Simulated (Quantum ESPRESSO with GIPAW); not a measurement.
**ZnO (zincite): NMR parameters from first principles**

Wanted: NMR shieldings for each site of ZnO (zincite).

**The experiment.** The 67Zn shift is 236 ppm against aqueous Zn2+, in “Local structures of polar wurtzites Zn1-xMgxO studied by Raman and 67Zn/25Mg NMR spectroscopies and by total neutron scattering” (2008; arXiv:0808.0492).

Main program and level: Quantum ESPRESSO with GIPAW 8.0dev (patched build); DFT, PBE, plane-wave PAW (pslibrary 1.0.0 recipes), scalar-relativistic, GIPAW; a patched development version of the program.

Most raw output is cut from this account.

## Step 1: Starting point

The structure is hexagonal, space group P6_3mc (No. 186). The conventional cell has a = 3.249 Å, b = 3.249 Å, c = 5.206 Å, α = 90.00°, β = 90.00°, γ = 120.00°. Nearest to Zn lie 4 O at 1.98 Å. Nearest to O lie 4 Zn at 1.98 Å. Farther neighbours and most contacts between anions are not listed.

The cell is an entry of the Crystallography Open Database.

This structure had its atoms relaxed beforehand (DFT, PBE, plane-wave PAW (pslibrary 1.0.0 recipes), Quantum ESPRESSO with GIPAW), starting from the database entry, since shieldings follow bond lengths closely.

## Step 2: The SCF step

The shielding is a linear response of the occupied states, which this run provides. It is converged far beyond what an energy needs, since the response uses the wavefunctions themselves. No empty states are asked for: the response is solved without them. The mesh has a spacing of 0.19 Å⁻¹ at most. The PAW files were made with ld1.x from the pslibrary 1.0.0 recipes, with GIPAW reconstruction switched on.

File scf.in:

```
&control
  calculation = 'scf'
  prefix = 'x'
  outdir = './tmp/'
  pseudo_dir = './'
/
&system
  ibrav = 0
  nat = 4
  ntyp = 2
  ecutwfc = 55
  ecutrho = 330
  nbnd = 18
/
&electrons
  conv_thr = 1.0d-10
  mixing_beta = 0.7
  electron_maxstep = 100
/
ATOMIC_SPECIES
  Zn 65.380 Zn.pbe-dn-kjpaw_psl.1.0.0-gipaw.UPF
  O 15.999 O.pbe-n-kjpaw_psl.1.0.0-gipaw.UPF
CELL_PARAMETERS angstrom
  3.24930800 0.00000000 0.00000000
  -1.62465400 2.81398327 0.00000000
  0.00000000 0.00000000 5.20570900
ATOMIC_POSITIONS crystal
  Zn 0.66666667 0.33333333 -0.00100052
  Zn 0.33333333 0.66666667 0.49899948
  O 0.33333333 0.66666667 0.88001052
  O 0.66666667 0.33333333 0.38001052
K_POINTS automatic
  12 12 7 0 0 0
```

Run with:

```
$ mpirun -np 4 pw.x -nk 4 -in scf.in > scf.out
```

Wall time 55 s (4 MPI ranks of Arm Neoverse V2, shared host); peak memory 0.59 GiB; 3.6 min of CPU time.

It converged in 30 cycles to an estimated accuracy of 1e-11 Ry, on 76 irreducible k-points.

## Step 3: Shieldings

A uniform field breaks periodicity, so gipaw.x applies it as a wave of small q and takes the limit. It solves for the first-order states, builds the induced current and gets the field at each nucleus by Biot–Savart; the PAW spheres add what the smooth waves miss near the nuclei. pawproj makes the reconstruction use the PAW data sets' own projectors.

File nmr.in:

```
&inputgipaw
  job = 'nmr'
  prefix = 'x'
  tmp_dir = './tmp/'
  restart_mode = 'from_scratch'
  verbosity = 'low'
  q_gipaw = 0.01
  spline_ps = .true.
  conv_threshold = 1.0d-11
  use_nmr_macroscopic_shape = .false.
  pawproj(1) = .true.
  pawproj(2) = .true.
/
```

Run with:

```
$ mpirun -np 4 gipaw.x -in nmr.in > nmr.out
```

Wall time 7.3 min (4 MPI ranks); peak memory 0.28 GiB; 29 min of CPU time.

The f-sum rule is met to 0.0063 of 23.0 (0.03 %). Converged shieldings require that this miss be small, but a small miss does not prove them. gipaw.x warns that with these symmetry operations the susceptibility and the shape term are unreliable; the other terms are not touched.

From the symmetric part of each tensor, with principal values σ11 ≤ σ22 ≤ σ33: σ_iso is their mean, the span is σ33 − σ11 and the skew 3(σ_iso − σ22)/span. (gipaw.x prints an anisotropy in another convention.)

| site | atom no. | atoms in cell | σ_iso (ppm) | span (ppm) | skew |
| --- | --- | --- | --- | --- | --- |
| Zn | 1 | 2 | 1443 | 45 | -1.00 |
| O | 3 | 2 | 225.2 | 13.5 | 1.00 |

The macroscopic shape term is switched off. For a spherical sample the valence susceptibility of this run would add about 13 ppm to every site, a rough estimate, since the susceptibility converges slowly and lacks part of the PAW terms, above all in hexagonal and trigonal cells. Differences within the crystal don't depend on it, but shieldings of different compounds can't be compared to better than a few ppm without it.

An axis of order three or more runs through Zn and O, so two principal values coincide and the skew is ±1. In this run the largest span is that of Zn (site symmetry 3m), with principal values 1413, 1457 and 1457 ppm.

How the isotropic values are made up (ppm). The core part is that of the free atom's core; bare is the current of the smooth valence states; the last two are what the PAW spheres add to the diamagnetic and the paramagnetic current:

| site | core | bare | reconstruction, dia | reconstruction, para |
| --- | --- | --- | --- | --- |
| Zn | 2275.7 | 32.7 | 214.4 | -1080.2 |
| O | 271.1 | 59.0 | 17.2 | -122.0 |

67Zn and 17O also have a quadrupolar coupling here. It is not given: on PAW files the efg job of this gipaw.x leaves out the augmentation charge of neighbouring atoms and can miss by tens of per cent.

## Step 4: From shieldings to shifts

Covalently bonded atoms count as neighbours within 1.18 times the sum of their radii. Otherwise a cation's neighbours lie within 1.2 times its shortest bond (1.3 for large cations, each anion's radius taken off where they differ), and an anion's are the cations that count it.

| site | atom no. | atoms in cell | surroundings | bonds (Å) | σ_iso (ppm) |
| --- | --- | --- | --- | --- | --- |
| Zn | 1 | 2 | ZnO4 | 1.98 to 1.98 | 1443 |
| O | 3 | 2 | bound to Zn4 | 1.98 to 1.98 | 225.2 |

## Step 5: What the settings change

Each row names what was changed: another mesh tests the sampling of the zone; another functional shows how far the paramagnetic term hangs on the exchange-correlation form; another cutoff tests the basis.

Changes of σ_iso (ppm) against the run above (PBE, cutoffs 55 and 330 Ry, mesh 12×12×7, 33 min). Times are CPU times of pw.x and gipaw.x together, on 4 MPI ranks of Arm Neoverse V2, shared host; on a shared host they are rough. A run is marked as doubtful where the f-sum miss passes 0.015 electrons, or that much for each three atoms in larger cells (with Tl, Pb, Hg, Bi or Sn a third of that, or a mesh spacing over 0.26 Å⁻¹), or where the susceptibility is unphysically large.

| run | CPU time | f-sum miss | Zn | O |
| --- | --- | --- | --- | --- |
| mesh 16×16×9 | 61 min | 0.0018 | -7.5 | +14.5 |
| LDA | 29 min | 0.0079 | -44.8 | -23.0 |
| cutoffs 40 and 330 Ry (coarse on purpose) | 17 min | 0.011 | -2.1 | -0.8 |
| mesh 8×8×4 (marked) | 13 min | 0.042 | +51.4 | -106.4 |
| Wu-Cohen | 27 min | 0.0087 | -21.0 | -19.0 |

The largest move is -106.4 ppm, on O, from mesh 8×8×4.

## Step 6: A bad input

For contrast, the same job on a spoilt input.

scf.in: that of step 2 with these lines changed.

```diff
@@ -15,3 +15,3 @@
 &electrons
-  conv_thr = 1.0d-10
+  conv_thr = 1.0d-04
   mixing_beta = 0.7
```

Run with:

```
$ mpirun -np 4 pw.x -nk 4 -in scf.in > scf.out
```

This SCF reached its threshold; then the response:

nmr.in is that of step 3.

Run with:

```
$ mpirun -np 4 gipaw.x -in nmr.in > nmr.out
```

It took 6.7 min on 4 MPI ranks; peak memory 0.28 GiB.

The run ends without an error, but the fault (a loose SCF threshold) moves σ_iso of O by -1.9 ppm (both without the shape term); the f-sum rule is missed by 0.012 electrons. Its numbers are not to be used. Errors of the ground-state wavefunctions pass into the induced current.

## Step 7: Comparison with the measured values

Without a fitted line the measured shift still tests the calculation: for an exact theory σ + δ is one number for all compounds of a nucleus, up to the shape term, which is left out of σ and differs by some ppm between compounds.

| nucleus, site | σ_iso (ppm) | measured δ (ppm) | σ + δ (ppm) | σ + δ of other compounds, same level |
| --- | --- | --- | --- | --- |
| 67Zn, Zn | 1443 | 236 | 1679 | ZnS 1617 |

## Step 8: Summary of results

```json
{
  "67Zn shielding without shape term": "1443 ppm",
  "17O shielding without shape term": "225.2 ppm"
}
```

What this shows: 67Zn has one site (ZnO4), with isotropic shielding 1443 ppm (shape term left out). A shift needs a reference, δ = σ_ref − σ, fixed on measured compounds; for 67Zn of this kind at this level too few were at hand, or they scattered too widely about a line, so none is given. For 67Zn, σ + δ is 1679 ppm here and 1617 ppm in ZnS: with that reference and slope one the shift would be off by -61 ppm. Going to mesh 16×16×9 changes no isotropic shielding by more than 14.5 ppm, a first measure of the error left in that respect. A higher cutoff was not carried through on these files. The cheaper run with cutoffs 40 and 330 Ry takes about 50 % of the time and is off by 2.1 ppm on Zn. The largest change with the functional is 44.8 ppm in absolute shielding; part of that drops out once each functional has its own reference line. This build of gipaw.x prints that it is not audited and that its numbers are no references by themselves. It also reports spline_ps as false although the input sets it; why was not traced. pw.x warned of eigenvalues not converged in some cycles of 3 ground-state runs, which then met the threshold.

[Logs are printed without paths, hosts, clocks, repeated set-up lines and the standing remarks that a program may print on its own settings, such as how far it seeks lower states.]

[Hosts, paths, dates, database ids (printed as entryN), source tags and the programs' standing remarks are cut or masked in the printed files.]

[Where no reference line passes its bar on scatter, no shift is given, so a measured shift of this compound may stand uncompared.]
